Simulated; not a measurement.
## The self-interstitial F_i (4-fold void) in BaSnF6 (R-3) at charge +1

One charge state (+1) of a self-interstitial in BaSnF6 (R-3), run in a cell of 64 host atoms with 1 F put in.

Program: an electronic-structure code. Level of theory: plane-wave PAW DFT, PBEsol; relaxation and single points of a defect supercell at fixed charge in a uniform background. Results are calculated unless marked as measured.

**1. Set-up**

The cell holds 65 atoms: 8 Ba, 8 Sn and 49 F. Cell: a = 9.874 Å, b = 9.874 Å, c = 9.874 Å, α = 97.5°, β = 97.5°, γ = 97.5°. It derives from BaSnF6 (space group R-3). Nearest the centre at fractional (0.116, 0.167, 0.471): F65 at 0.00 Å, F16 at 1.90 Å, F3 at 1.94 Å, Ba9 at 1.96 Å, F12 at 1.99 Å, F37 at 2.23 Å, F6 at 2.28 Å, Sn2 at 2.84 Å. The cell carries charge +1.

Structure file:

```xyz
65
Lattice="7.4210 4.2845 4.9054 -7.4210 4.2845 4.9054 0.0000 -8.5691 4.9054" Properties=species:S:1:pos:R:3 pbc="T T T"
Ba    0.0000    0.0000    0.0000
Sn    0.0000    0.0000    3.6791
F     0.3280   -1.5173    2.4463
F     1.1500    1.0427    2.4463
F     1.4780   -0.4746    4.9118
F    -1.1500   -1.0427    4.9118
F    -0.3280    1.5173    4.9118
F    -1.4780    0.4746    2.4463
Ba    0.0000   -4.2845    2.4527
Sn    0.0000   -4.2845    6.1318
F     0.3280   -5.8018    4.8990
F     1.1500   -3.2418    4.8990
F     1.4780   -4.7591    7.3646
F    -1.1500   -5.3272    7.3646
F    -0.3280   -2.7673    7.3646
F    -1.4780   -3.8100    4.8990
Ba   -3.7105    2.1423    2.4527
Sn   -3.7105    2.1423    6.1318
F    -3.3825    0.6250    4.8990
F    -2.5605    3.1850    4.8990
F    -2.2325    1.6677    7.3646
F    -4.8605    1.0996    7.3646
F    -4.0385    3.6596    7.3646
F    -5.1885    2.6168    4.8990
Ba   -3.7105   -2.1423    4.9054
Sn   -3.7105   -2.1423    8.5845
F    -3.3825   -3.6596    7.3518
F    -2.5605   -1.0996    7.3518
F    -2.2325   -2.6168    9.8173
F    -4.8605   -3.1850    9.8173
F    -4.0385   -0.6250    9.8173
F    -5.1885   -1.6677    7.3518
Ba    3.7105    2.1423    2.4527
Sn    3.7105    2.1423    6.1318
F     4.0385    0.6250    4.8990
F     4.8605    3.1850    4.8990
F     5.1885    1.6677    7.3646
F     2.5605    1.0996    7.3646
F     3.3825    3.6596    7.3646
F     2.2325    2.6168    4.8990
Ba    3.7105   -2.1423    4.9054
Sn    3.7105   -2.1423    8.5845
F     4.0385   -3.6596    7.3518
F     4.8605   -1.0996    7.3518
F     5.1885   -2.6168    9.8173
F     2.5605   -3.1850    9.8173
F     3.3825   -0.6250    9.8173
F     2.2325   -1.6677    7.3518
Ba    0.0000    4.2845    4.9054
Sn    0.0000    4.2845    8.5845
F     0.3280    2.7673    7.3518
F     1.1500    5.3272    7.3518
F     1.4780    3.8100    9.8173
F    -1.1500    3.2418    9.8173
F    -0.3280    5.8018    9.8173
F    -1.4780    4.7591    7.3518
Ba    0.0000    0.0000    7.3582
Sn    0.0000    0.0000   11.0372
F     0.3280   -1.5173    9.8045
F     1.1500    1.0427    9.8045
F     1.4780   -0.4746   12.2700
F    -1.1500   -1.0427   12.2700
F    -0.3280    1.5173   12.2700
F    -1.4780    0.4746    9.8045
F    -0.3833   -2.8184    3.6973
```

Known beforehand: the electronic dielectric constant, (2.44, 2.44, 2.55), and the static one, (10.54, 10.54, 10.08), from a response run on this crystal (DFPT, PBEsol) at that run's own cell.

The cell's shortest repeat is 9.9 Å.

The run is spin-polarised, with the moment locked to 2 μB.

**2. Relaxing the atoms, PBEsol**

Each atom starts 0.05 Å or so off its site in a random direction. Forces are taken at one point at (¼, ¼, ¼). The cell holds 1 electron fewer than the neutral one, with a uniform background that keeps it neutral on the whole. The moment is locked at 2 μB to get this spin state; other moments, where tried, are runs of their own.

qp1_M2.relax/input.yaml

```yaml
crystal:
  lattice:
    - [3.71051528, 2.14226698, 2.45272063]
    - [-3.71051528, 2.14226698, 2.45272063]
    - [0.0, -4.28453401, 2.45272058]
  atoms:
    - { symbol: Ba, position: [0.0, 0.0, 0.0] }
    - { symbol: Sn, position: [0.5, 0.5, 0.5] }
    - { symbol: F, position: [0.25862019, 0.17021854, 0.56854978] }
    - { symbol: F, position: [0.56854978, 0.25862019, 0.17021854] }
    - { symbol: F, position: [0.82978146, 0.43145022, 0.74137981] }
    - { symbol: F, position: [0.43145022, 0.74137981, 0.82978146] }
    - { symbol: F, position: [0.74137981, 0.82978146, 0.43145022] }
    - { symbol: F, position: [0.17021854, 0.56854978, 0.25862019] }
  supercell: [2, 2, 2]
  defects:
    - { interstitial: { symbol: F, position: [0.11578, 0.167432, 0.470505] } }
total_charge: 1
basis:
  ecutwfc: 420
  xc_grid: 2
hamiltonian:
  xc: pbesol
kpoints:
  mp_grid: { grid: [1, 1, 1], shift: [0.25, 0.25, 0.25] }
magnetization:
  spin_polarized: true
  initial_magnetization: 2
  spin_locking: { lock_magnetization: hard }
scf:
  occupations: { method: fixed }
  max_iter: 100
output:
  forces: true
  charged_corrections:
    epsilon: [2.44, 2.44, 2.55]
    static_epsilon: [10.54, 10.54, 10.08]
relax:
  f_tol: 0.02
  max_steps: 80
  random_displacement: { amplitude: 0.05, seed: 4572 }
checkpoint:
  write: "../qp1_M2.relax.run"
  compress: false
  write_wavefunctions: true
  write_every: 100000
```

Started as:

```sh
$ dft run input.yaml --threads 4 --pin off --max-ram 7536MiB --backend cpu --events-out ev --progress --plain --runs-dir out
```

Numbers of over 12 decimals in the logs are rounded to 6 here.

What it wrote:

```text
[... repeated set-up lines and file paths are left out, and long positions are rounded to six places ...]
Engine: dft, aarch64-unknown-linux-gnu
Pseudopotentials: kind: paw
Pseudopotential: Ba, paw, valence charge 10, recommended cutoff 420 eV (normal), Ba.paw
Pseudopotential: Sn, paw, valence charge 14, recommended cutoff 420 eV (normal), Sn.paw
Pseudopotential: F, paw, valence charge 7, recommended cutoff 420 eV (normal), F.paw
Functional definition: PBEsol
  exchange = pbesol_x
  correlation = pbesol_c
Crystal: 65 atoms, lattice volume = 935.830 Å³
Basis set: ecut = 420 eV, 18341 PW (Γ), exchange–correlation on 144×144×144 points (8 copies of the dense FFT grid, shifted against one another)
Bands: 333, of which v1, the nominal top of the filled ones, is band 267 counted from 1 (266 counted from 0)
Symmetry: 1 space group operations
k-points: 1
Non-local potential: Ba, projectors of the file, l = 0: 3, l = 1: 2, l = 2: 2, l = 3: 2
Non-local potential: Sn, projectors of the file, l = 0: 2, l = 1: 2, l = 2: 2, l = 3: 2
Non-local potential: F, projectors of the file, l = 0: 2, l = 1: 2, l = 2: 1
PAW form: soft (Blöchl's): semilocal exchange-correlation on the pseudo side does not see the compensation charge
PAW frozen core: Ba, regenerated for the run's functional, and the local potential with it (the file was generated under x = pbe(κ = 0.804, μ = 0.219515), c = pbe(β = 0.066725))
PAW frozen core: Sn, regenerated for the run's functional, and the local potential with it (the file was generated under x = pbe(κ = 0.804, μ = 0.219515), c = pbe(β = 0.066725))
PAW frozen core: F, regenerated for the run's functional, and the local potential with it (the file was generated under x = pbe(κ = 0.804, μ = 0.219515), c = pbe(β = 0.066725))
PAW one-centre angular grid: Ba, 194 points (default); XC on 64 Gauss nodes
PAW one-centre angular grid: Sn, 590 points (default); XC on 64 Gauss nodes
PAW one-centre angular grid: F, 110 points (default); XC on 64 Gauss nodes
Initial density: superposition of atomic densities (chi_scale 0.1, normalization cell, long waves kept (reshape's long-wave potential 0.22 eV rms))
Starting moments: Σ|m| = 2 μB on 65 of 65 sites
Initial wavefunctions: pseudopotential atomic-orbital guess
Functional: x = pbesol(κ = 0.804, μ = 0.123457), c = pbesol(β = 0.046)
SCF iter   1: F=—  HF=-133819.884281 eV  |F-HF|=—  |Δ(HF+E_count)|=         —  Δρ=6.12e-2 (↑5.23e-2 ↓6.12e-2)  dr2=1.11e2  dr2_m=1.99e0  M=2.000 μB ∫|m|=2.169 μB  β_m=0.30  ethr=3.10e-3  ⟨swp⟩=6.0  Hψ=2518  notcnv=0  defer=120
preconditioner: auto → Resta (q_TF=auto, 2.485 Å⁻¹)  ε∞=3.7  [insulator: Δε(μ)=1.026 eV  Ē_g=16.779 eV  n_scr=230 (ndim 8)  ℏωp=27.6 eV  f_vac=0.000  ε∞_Penn≈3.7]
spin=Collinear: Resta preconditioning applied to the charge; magnetization (m = ρ↑ − ρ↓) channel mixes plain (no charge-response kernel on spin).
SCF iter   2: F=—  HF=-133795.154444 eV  |F-HF|=—  |Δ(HF+E_count)|=    2.47e1  Δρ=3.04e-2 (↑2.68e-2 ↓3.04e-2)  dr2=3.38e1  dr2_m=1.06e0  M=2.000 μB ∫|m|=2.231 μB  β_m=0.44  ethr=3.10e-3  ⟨swp⟩=4.0  Hψ=1268  notcnv=0  defer=124
SCF iter   3: F=—  HF=-133783.872159 eV  |F-HF|=—  |Δ(HF+E_count)|=    1.13e1  Δρ=2.50e-2 (↑1.03e-2 ↓2.50e-2)  dr2=1.09e1  dr2_m=1.10e0  M=2.000 μB ∫|m|=2.182 μB  β_m=0.57  ethr=3.10e-3  ⟨swp⟩=3.5  Hψ=1159  notcnv=0  defer=127
SCF iter   4: F=—  HF=-133782.932884 eV  |F-HF|=—  |Δ(HF+E_count)|=   9.39e-1  Δρ=2.58e-2 (↑1.02e-2 ↓2.58e-2)  dr2=9.88e0  dr2_m=7.78e-1  M=2.000 μB ∫|m|=2.176 μB  β_m=0.48  ethr=2.04e-3  ⟨swp⟩=3.5  Hψ=1164  notcnv=0  defer=127
SCF iter   5: F=—  HF=-133781.276362 eV  |F-HF|=—  |Δ(HF+E_count)|=    1.66e0  Δρ=2.46e-2 (↑3.41e-3 ↓2.46e-2)  dr2=7.45e0  dr2_m=1.21e0  M=2.000 μB ∫|m|=2.235 μB  β_m=0.45  ethr=1.85e-3  ⟨swp⟩=3.0  Hψ=1244  notcnv=0  defer=127
SCF iter   6: F=—  HF=-133780.988159 eV  |F-HF|=—  |Δ(HF+E_count)|=   2.88e-1  Δρ=1.46e-2 (↑3.43e-3 ↓1.46e-2)  dr2=2.17e0  dr2_m=3.73e-1  M=2.000 μB ∫|m|=2.176 μB  β_m=0.46  ethr=1.39e-3  ⟨swp⟩=2.5  Hψ=559  notcnv=0  defer=126
SCF iter   7: F=—  HF=-133780.780996 eV  |F-HF|=—  |Δ(HF+E_count)|=   2.07e-1  Δρ=1.52e-2 (↑2.28e-3 ↓1.52e-2)  dr2=3.03e0  dr2_m=4.96e-1  M=2.000 μB ∫|m|=2.211 μB  β_m=0.52  ethr=4.06e-4  ⟨swp⟩=2.5  Hψ=1126  notcnv=0  defer=127
SCF iter   8: F=—  HF=-133780.782539 eV  |F-HF|=—  |Δ(HF+E_count)|=   1.54e-3  Δρ=1.10e-2 (↑2.70e-3 ↓1.10e-2)  dr2=1.25e0  dr2_m=2.36e-1  M=2.000 μB ∫|m|=2.169 μB  β_m=0.48  ethr=4.06e-4  ⟨swp⟩=2.5  Hψ=770  notcnv=0  defer=128
SCF iter   9: F=—  HF=-133780.710375 eV  |F-HF|=—  |Δ(HF+E_count)|=   7.22e-2  Δρ=7.57e-3 (↑9.55e-4 ↓7.57e-3)  dr2=5.79e-1  dr2_m=1.16e-1  M=2.000 μB ∫|m|=2.162 μB  β_m=0.57  ethr=2.34e-4  ⟨swp⟩=2.0  Hψ=720  notcnv=0  defer=128
SCF iter  10: F=—  HF=-133780.682092 eV  |F-HF|=—  |Δ(HF+E_count)|=   2.83e-2  Δρ=4.93e-3 (↑5.79e-4 ↓4.93e-3)  dr2=1.68e-1  dr2_m=5.04e-2  M=2.000 μB ∫|m|=2.147 μB  β_m=0.61  ethr=1.08e-4  ⟨swp⟩=2.5  Hψ=791  notcnv=0  defer=128
SCF iter  11: F=—  HF=-133780.675877 eV  |F-HF|=—  |Δ(HF+E_count)|=   6.22e-3  Δρ=2.91e-3 (↑5.08e-4 ↓2.91e-3)  dr2=8.11e-2  dr2_m=1.76e-2  M=2.000 μB ∫|m|=2.145 μB  β_m=0.74  ethr=3.14e-5  ⟨swp⟩=2.5  Hψ=824  notcnv=0  defer=128
SCF iter  12: F=—  HF=-133780.675851 eV  |F-HF|=—  |Δ(HF+E_count)|=   2.58e-5  Δρ=3.10e-3 (↑5.33e-4 ↓3.10e-3)  dr2=1.12e-1  dr2_m=1.89e-2  M=2.000 μB ∫|m|=2.144 μB  β_m=0.62  ethr=1.52e-5  ⟨swp⟩=2.5  Hψ=1037  notcnv=0  defer=128
SCF iter  13: F=—  HF=-133780.668141 eV  |F-HF|=—  |Δ(HF+E_count)|=   7.71e-3  Δρ=2.79e-3 (↑1.93e-4 ↓2.79e-3)  dr2=7.21e-2  dr2_m=1.61e-2  M=2.000 μB ∫|m|=2.140 μB  β_m=0.50  ethr=1.52e-5  ⟨swp⟩=2.5  Hψ=831  notcnv=0  defer=128
SCF iter  14: F=—  HF=-133780.667084 eV  |F-HF|=—  |Δ(HF+E_count)|=   1.06e-3  Δρ=1.53e-3 (↑8.34e-5 ↓1.53e-3)  dr2=2.65e-2  dr2_m=5.11e-3  M=2.000 μB ∫|m|=2.139 μB  β_m=0.48  ethr=1.35e-5  ⟨swp⟩=2.0  Hψ=554  notcnv=0  defer=128
SCF iter  15: F=—  HF=-133780.667218 eV  |F-HF|=—  |Δ(HF+E_count)|=   1.35e-4  Δρ=4.20e-3 (↑1.06e-4 ↓4.20e-3)  dr2=1.77e-1  dr2_m=3.73e-2  M=2.000 μB ∫|m|=2.143 μB  β_m=0.29  ethr=4.97e-6  ⟨swp⟩=1.0  Hψ=633  notcnv=0  defer=128  recentre
SCF iter  16: F=—  HF=-133780.665852 eV  |F-HF|=—  |Δ(HF+E_count)|=   1.37e-3  Δρ=1.65e-3 (↑1.24e-4 ↓1.65e-3)  dr2=2.07e-2  dr2_m=5.82e-3  M=2.000 μB ∫|m|=2.138 μB  β_m=0.37  ethr=4.97e-6  ⟨swp⟩=1.0  Hψ=634  notcnv=0  defer=127
SCF iter  17: F=—  HF=-133780.665596 eV  |F-HF|=—  |Δ(HF+E_count)|=   2.55e-4  Δρ=1.60e-3 (↑8.92e-5 ↓1.60e-3)  dr2=2.22e-2  dr2_m=5.47e-3  M=2.000 μB ∫|m|=2.138 μB  β_m=0.42  ethr=3.87e-6  ⟨swp⟩=1.0  Hψ=551  notcnv=0  defer=126
[...]
relax step  13: F+E_penalty+E_count = -133783.78126071 eV  Δ(F+E_penalty+E_count) = -2.580e-3 eV  max|allowed force component| = 3.826e-2 eV/Å  Δτ_max = 0.0326 Å  (8 SCF iters, dr2 threshold 5.27e-6 eV, accepted)
relax step  14: F+E_penalty+E_count = -133783.77298526 eV  Δ(F+E_penalty+E_count) = +8.275e-3 eV  max|allowed force component| = 1.292e-1 eV/Å  Δτ_max = 0.0799 Å  (12 SCF iters, rejected (line search))
relax step  15: F+E_penalty+E_count = -133783.78210768 eV  Δ(F+E_penalty+E_count) = -8.470e-4 eV  max|allowed force component| = 2.128e-2 eV/Å  Δτ_max = 0.0253 Å  (13 SCF iters, accepted)
SCF iter   1: F=—  HF=-133783.781857 eV  |F-HF|=—  |Δ(HF+E_count)|=         —  Δρ=1.11e-3 (↑4.60e-4 ↓1.11e-3)  dr2=5.93e-3  dr2_m=3.28e-3  M=2.000 μB ∫|m|=2.152 μB  β_m=0.30  ethr=3.12e-5  ⟨swp⟩=4.0  Hψ=1204  notcnv=0  defer=128
SCF iter   2: F=—  HF=-133783.781874 eV  |F-HF|=—  |Δ(HF+E_count)|=   1.76e-5  Δρ=7.49e-4 (↑3.40e-4 ↓7.49e-4)  dr2=2.33e-3  dr2_m=1.56e-3  M=2.000 μB ∫|m|=2.152 μB  β_m=0.40  ethr=1.11e-6  ⟨swp⟩=2.0  Hψ=1091  notcnv=0  defer=128
SCF iter   3: F=—  HF=-133783.782078 eV  |F-HF|=—  |Δ(HF+E_count)|=   2.03e-4  Δρ=5.58e-4 (↑2.11e-4 ↓5.58e-4)  dr2=1.93e-3  dr2_m=8.47e-4  M=2.000 μB ∫|m|=2.152 μB  β_m=0.47  ethr=4.36e-7  ⟨swp⟩=2.5  Hψ=1023  notcnv=0  defer=119
SCF iter   4: F=—  HF=-133783.782200 eV  |F-HF|=—  |Δ(HF+E_count)|=   1.22e-4  Δρ=1.30e-4 (↑6.27e-5 ↓1.30e-4)  dr2=1.88e-4  dr2_m=3.62e-5  M=2.000 μB ∫|m|=2.152 μB  β_m=0.43  ethr=3.62e-7  ⟨swp⟩=2.0  Hψ=1030  notcnv=0  defer=119
SCF iter   5: F=—  HF=-133783.782190 eV  |F-HF|=—  |Δ(HF+E_count)|=   9.53e-6  Δρ=4.75e-5 (↑3.81e-5 ↓4.75e-5)  dr2=2.83e-5  dr2_m=6.35e-6  M=2.000 μB ∫|m|=2.152 μB  β_m=0.50  ethr=3.52e-8  ⟨swp⟩=2.0  Hψ=979  notcnv=0  defer=119
SCF iter   6: F=—  HF=-133783.782590 eV  |F-HF|=—  |Δ(HF+E_count)|=   3.99e-4  Δρ=3.29e-5 (↑1.72e-5 ↓3.29e-5)  dr2=1.31e-5  dr2_m=1.75e-6  M=2.000 μB ∫|m|=2.152 μB  β_m=0.45  ethr=5.30e-9  ⟨swp⟩=2.0  Hψ=979  notcnv=0  defer=119
SCF iter   7: F=—  HF=-133783.782589 eV  |F-HF|=—  |Δ(HF+E_count)|=   9.59e-7  Δρ=1.19e-5 (↑4.78e-6 ↓1.19e-5)  dr2=1.76e-6  dr2_m=2.56e-7  M=2.000 μB ∫|m|=2.152 μB  β_m=0.44  ethr=2.45e-9  ⟨swp⟩=2.0  Hψ=937  notcnv=0  defer=119
SCF iter   8: F=—  HF=-133783.782589 eV  |F-HF|=—  |Δ(HF+E_count)|=   2.21e-8  Δρ=4.89e-6 (↑3.03e-6 ↓4.89e-6)  dr2=4.21e-7  dr2_m=2.82e-8  M=2.000 μB ∫|m|=2.152 μB  β_m=0.48  ethr=3.29e-10  ⟨swp⟩=2.0  Hψ=1020  notcnv=0  defer=119
SCF iter   9: F=—  HF=-133783.782589 eV  |F-HF|=—  |Δ(HF+E_count)|=   6.24e-8  Δρ=2.99e-6 (↑1.44e-6 ↓2.99e-6)  dr2=1.28e-7  dr2_m=1.50e-8  M=2.000 μB ∫|m|=2.152 μB  β_m=0.49  ethr=7.88e-11  ⟨swp⟩=2.0  Hψ=898  notcnv=0  defer=119
SCF iter  10: F=-133783.782589 eV  HF=-133783.782589 eV  |F-HF|=9.02e-10  |Δ(HF+E_count)|=   3.28e-8  Δρ=1.32e-6 (↑9.89e-7 ↓1.32e-6)  dr2=3.34e-8  dr2_m=2.20e-9  M=2.000 μB ∫|m|=2.152 μB  ethr=1.87e-11  ⟨swp⟩=3.5  Hψ=1735  notcnv=0
SCF 16 converged in 10 iterations: F = -133783.782589 eV  dr2 = 3.34e-8
relax step  16: F+E_penalty+E_count = -133783.78258878 eV  Δ(F+E_penalty+E_count) = -4.811e-4 eV  max|allowed force component| = 1.320e-2 eV/Å  Δτ_max = 0.0115 Å  (10 SCF iters, accepted)
NSCF: frozen V_eff on 1 k-points
the band table was solved once a step of the walk had ended and its energy, with any forces and stress, was formed, with the checks that follow a solve (2965 applications of the Hamiltonian). They found nothing against the state; [...]
SCF converged after 10 iterations
Stability checked in part: among states of this total moment the steps that led to this state did not find it unstable. No probe was made; neither looks for a lower state of another moment (fixed_total_moment; see scf.lower_state_search)
Magnetization: 2.0000 μB (268.0000 up, 266.0000 down)
Absolute magnetization: 2.1536 μB (∫|ρ↑−ρ↓|, with the PAW one-centre terms)
Spin contamination: 0.0042 ħ² per cell (⟨S²⟩ above its minimum at these occupations)
Per-site moments (μB) at R_I (Å): [(0.00186831, 1.129757), (-0.00155525, 0.809008), (0.293098, 0.843870), [... 62 left out ...]
Free energy (F): -133783.782589 eV
Harris-Foulkes:  -133783.782589 eV  (|F-HF|=9.02e-10)
Internal energy: -133783.782589 eV  (E = F + TS)
E sigma→0 (E₀):  -133783.782589 eV
Fermi energy:    3.423256 (↑ 3.396192, ↓ 3.423256) eV
--- Per-component energies (eV) ---
  E_band       = -2815.260412
  E_kinetic    = 12940.856051
  E_local      = -40496.383760  (includes V_loc(G=0)·N_el)
  E_nonlocal   = 3862.334977
  E_hartree    = 17087.564230
  E_xc         = -8180.272520
  E_vxc        = -6782.827796  (∫ρ·V_xc dr)
  E_paw        = -83232.964622  (= ΣΔE_a)
  E_vpaw       = -6514.468174  (= ΣTr[D̂ρ^β])
  E_aug_tail   = 0.099122  (compensation charges beyond the density's cutoff)
  E_ewald      = -35770.585939
  E_core_change = 5.569872  (= ΣΔE_core)
  E_smearing   = -0.000000  (= −TS)
  E_closure    = -0.000000  (closes the sum)
  E_deformation_potential = 14.491096  (in the stress; not in F)
  Σ components = -133783.782589   (vs F -133783.782589, Δ=0.00e0)
--- Forces (eV/Å), atoms counted from 1 ---
  atom   1  Ba    -0.00159809    -0.00621628    -0.00961467
  atom   2  Sn     0.01029055     0.00956615     0.00793092
  atom   3  F      0.00217229    -0.01030449     0.00183251
  [... 2 atoms left out ...]
  atom   6  F     -0.00480603     0.00015543    -0.00058926
  [... 2 atoms left out ...]
  atom   9  Ba    -0.00132640    -0.00472968    -0.00636856
  atom  10  Sn     0.00508119     0.00564564    -0.01248634
  [... 1 atom left out ...]
  atom  12  F     -0.00180577    -0.00013475    -0.00057303
  [... 3 atoms left out ...]
  atom  16  F     -0.00371935    -0.00158981     0.00023617
  [... 5 atoms left out ...]
  atom  22  F      0.00233192    -0.00017077    -0.00087050
  [... 14 atoms left out ...]
  atom  37  F     -0.00149165    -0.00232182    -0.00226990
  [... 27 atoms left out ...]
  atom  65  F      0.00108613     0.00705860    -0.00833334
  max |Σ_I F_I| component: 1.48e-4 eV/Å
--- Charged-cell corrections in eV (Makov–Payne, q = +1.000 e, ε = [10.540, 10.540, 10.080]) ---
  F (periodic)     = -133783.782589  (uncorrected; the corrections below are reported, never added to it)
  E_corr1          = +0.201651  (monopole, q²α_M/2ε̄L, of the cell on which ε is isotropic)
  F Makov-Payne    = -133783.580938  (F + E_corr1; no measured alignment; for a localised charge, not one spread in a band: unchecked)
  no potential alignment in this run, which stands beside a crystal: run the host's input off dft write-host-input, and read the two finished runs by dft place-levels (neither reads a slab, a wire or a sheet, whose cell leaves a vacuum)
--- Band table (eV) ---
  k-point 0 ↑: bands = ["-19.5588", "-19.4677", "-19.4401", "-19.4353", [... 325 left out ...] "14.9884", "15.1747", "15.2693", "15.2858"]
  k-point 0 ↓: bands = ["-19.5062", "-19.4641", "-19.4368", "-19.4313", [... 325 left out ...] "14.9953", "15.1834", "15.2731", "15.2929"]
--- Relaxed structure (16 steps of the walk, 13 accepted, 0 SCFs on fresh bases) ---
  F+E_penalty+E_count = -133783.78258878 eV   max|allowed force component| = 1.320e-2 eV/Å
  atoms:
    - { symbol: Ba, position: [-0.008379, -0.003161, -0.003654] }
    - { symbol: Sn, position: [0.254539, 0.259097, 0.237117] }
    - { symbol: F, position: [0.141473, 0.079916, 0.267996] }
    [... 2 atoms left out ...]
    - { symbol: F, position: [0.211785, 0.392173, 0.392017] }
    [... 2 atoms left out ...]
    - { symbol: Ba, position: [-0.019295, -0.018707, 0.506660] }
    - { symbol: Sn, position: [0.251234, 0.251002, 0.765864] }
    [... 1 atom left out ...]
    - { symbol: F, position: [0.298064, 0.111477, 0.611958] }
    [... 3 atoms left out ...]
    - { symbol: F, position: [0.091713, 0.291815, 0.637483] }
    [... 5 atoms left out ...]
    - { symbol: F, position: [0.211550, 0.874182, 0.414277] }
    [... 14 atoms left out ...]
    - { symbol: F, position: [0.916323, 0.212430, 0.370678] }
    [... 27 atoms left out ...]
    - { symbol: F, position: [0.172202, 0.181636, 0.466178] }
```

Run time: 12 min. Hardware: 4 threads of Arm Neoverse V1, shared host; peak memory 3.4 GiB.

The steps of the relaxation:

```csv
step,energy less that of the first step (eV),largest force component (eV/Å)
1,0.0000,6.0611
2,-2.1846,2.0102
3,-2.9430,0.3121
4,-2.8998,0.4953
5,-3.0516,0.2208
6,-3.0688,0.1812
7,-3.0761,0.1710
8,-3.0903,0.0681
9,-3.0850,0.3409
10,-3.1028,0.0781
11,-3.1105,0.0731
12,-3.1130,0.0775
13,-3.1156,0.0383
14,-3.1073,0.1292
15,-3.1164,0.0213
16,-3.1169,0.0132
```

Relaxation steps 4, 9, 14 were tried and not accepted.

The atoms that moved most (Å, from the sites as typed, ahead of the random displacement, the mean shift of all atoms taken out):

```csv
atom,dx,dy,dz,length
F65,0.315,0.336,0.323,0.563
F12,0.236,-0.251,0.110,0.362
F6,-0.187,0.267,-0.028,0.328
Ba9,-0.003,-0.224,-0.155,0.272
F3,0.130,0.166,-0.047,0.216
Sn2,-0.033,0.165,0.002,0.168
Sn10,0.003,-0.130,0.087,0.157
F7,-0.019,0.138,0.004,0.140
```

The largest force component ends at 0.0132 eV/Å, within the tolerance of 0.02 eV/Å. The energy fell by 3.12 eV, counted from the randomly displaced start.

Neighbours of F65 at the end:

```csv
atom,distance (Å)
F12,2.028
F3,2.046
F16,2.184
F6,2.295
F37,2.650
Ba9,2.661
F5,2.661
Sn2,2.669
```

(Continued in part 2 of 2.)

[Logs are printed without paths, hosts, clocks, repeated set-up lines and the standing remarks that a program may print on its own settings, such as how far it seeks lower states.]

[Hosts, paths, dates, database ids (printed as entryN), source tags and the programs' standing remarks are cut or masked in the printed files.]

[A defect's name tells the site on which it was built; relaxed atoms can leave that site.]

[For some hosts the program warned that the k-mesh of the response run may be too coarse for force constants and the static dielectric constant; such warnings are not shown here.]
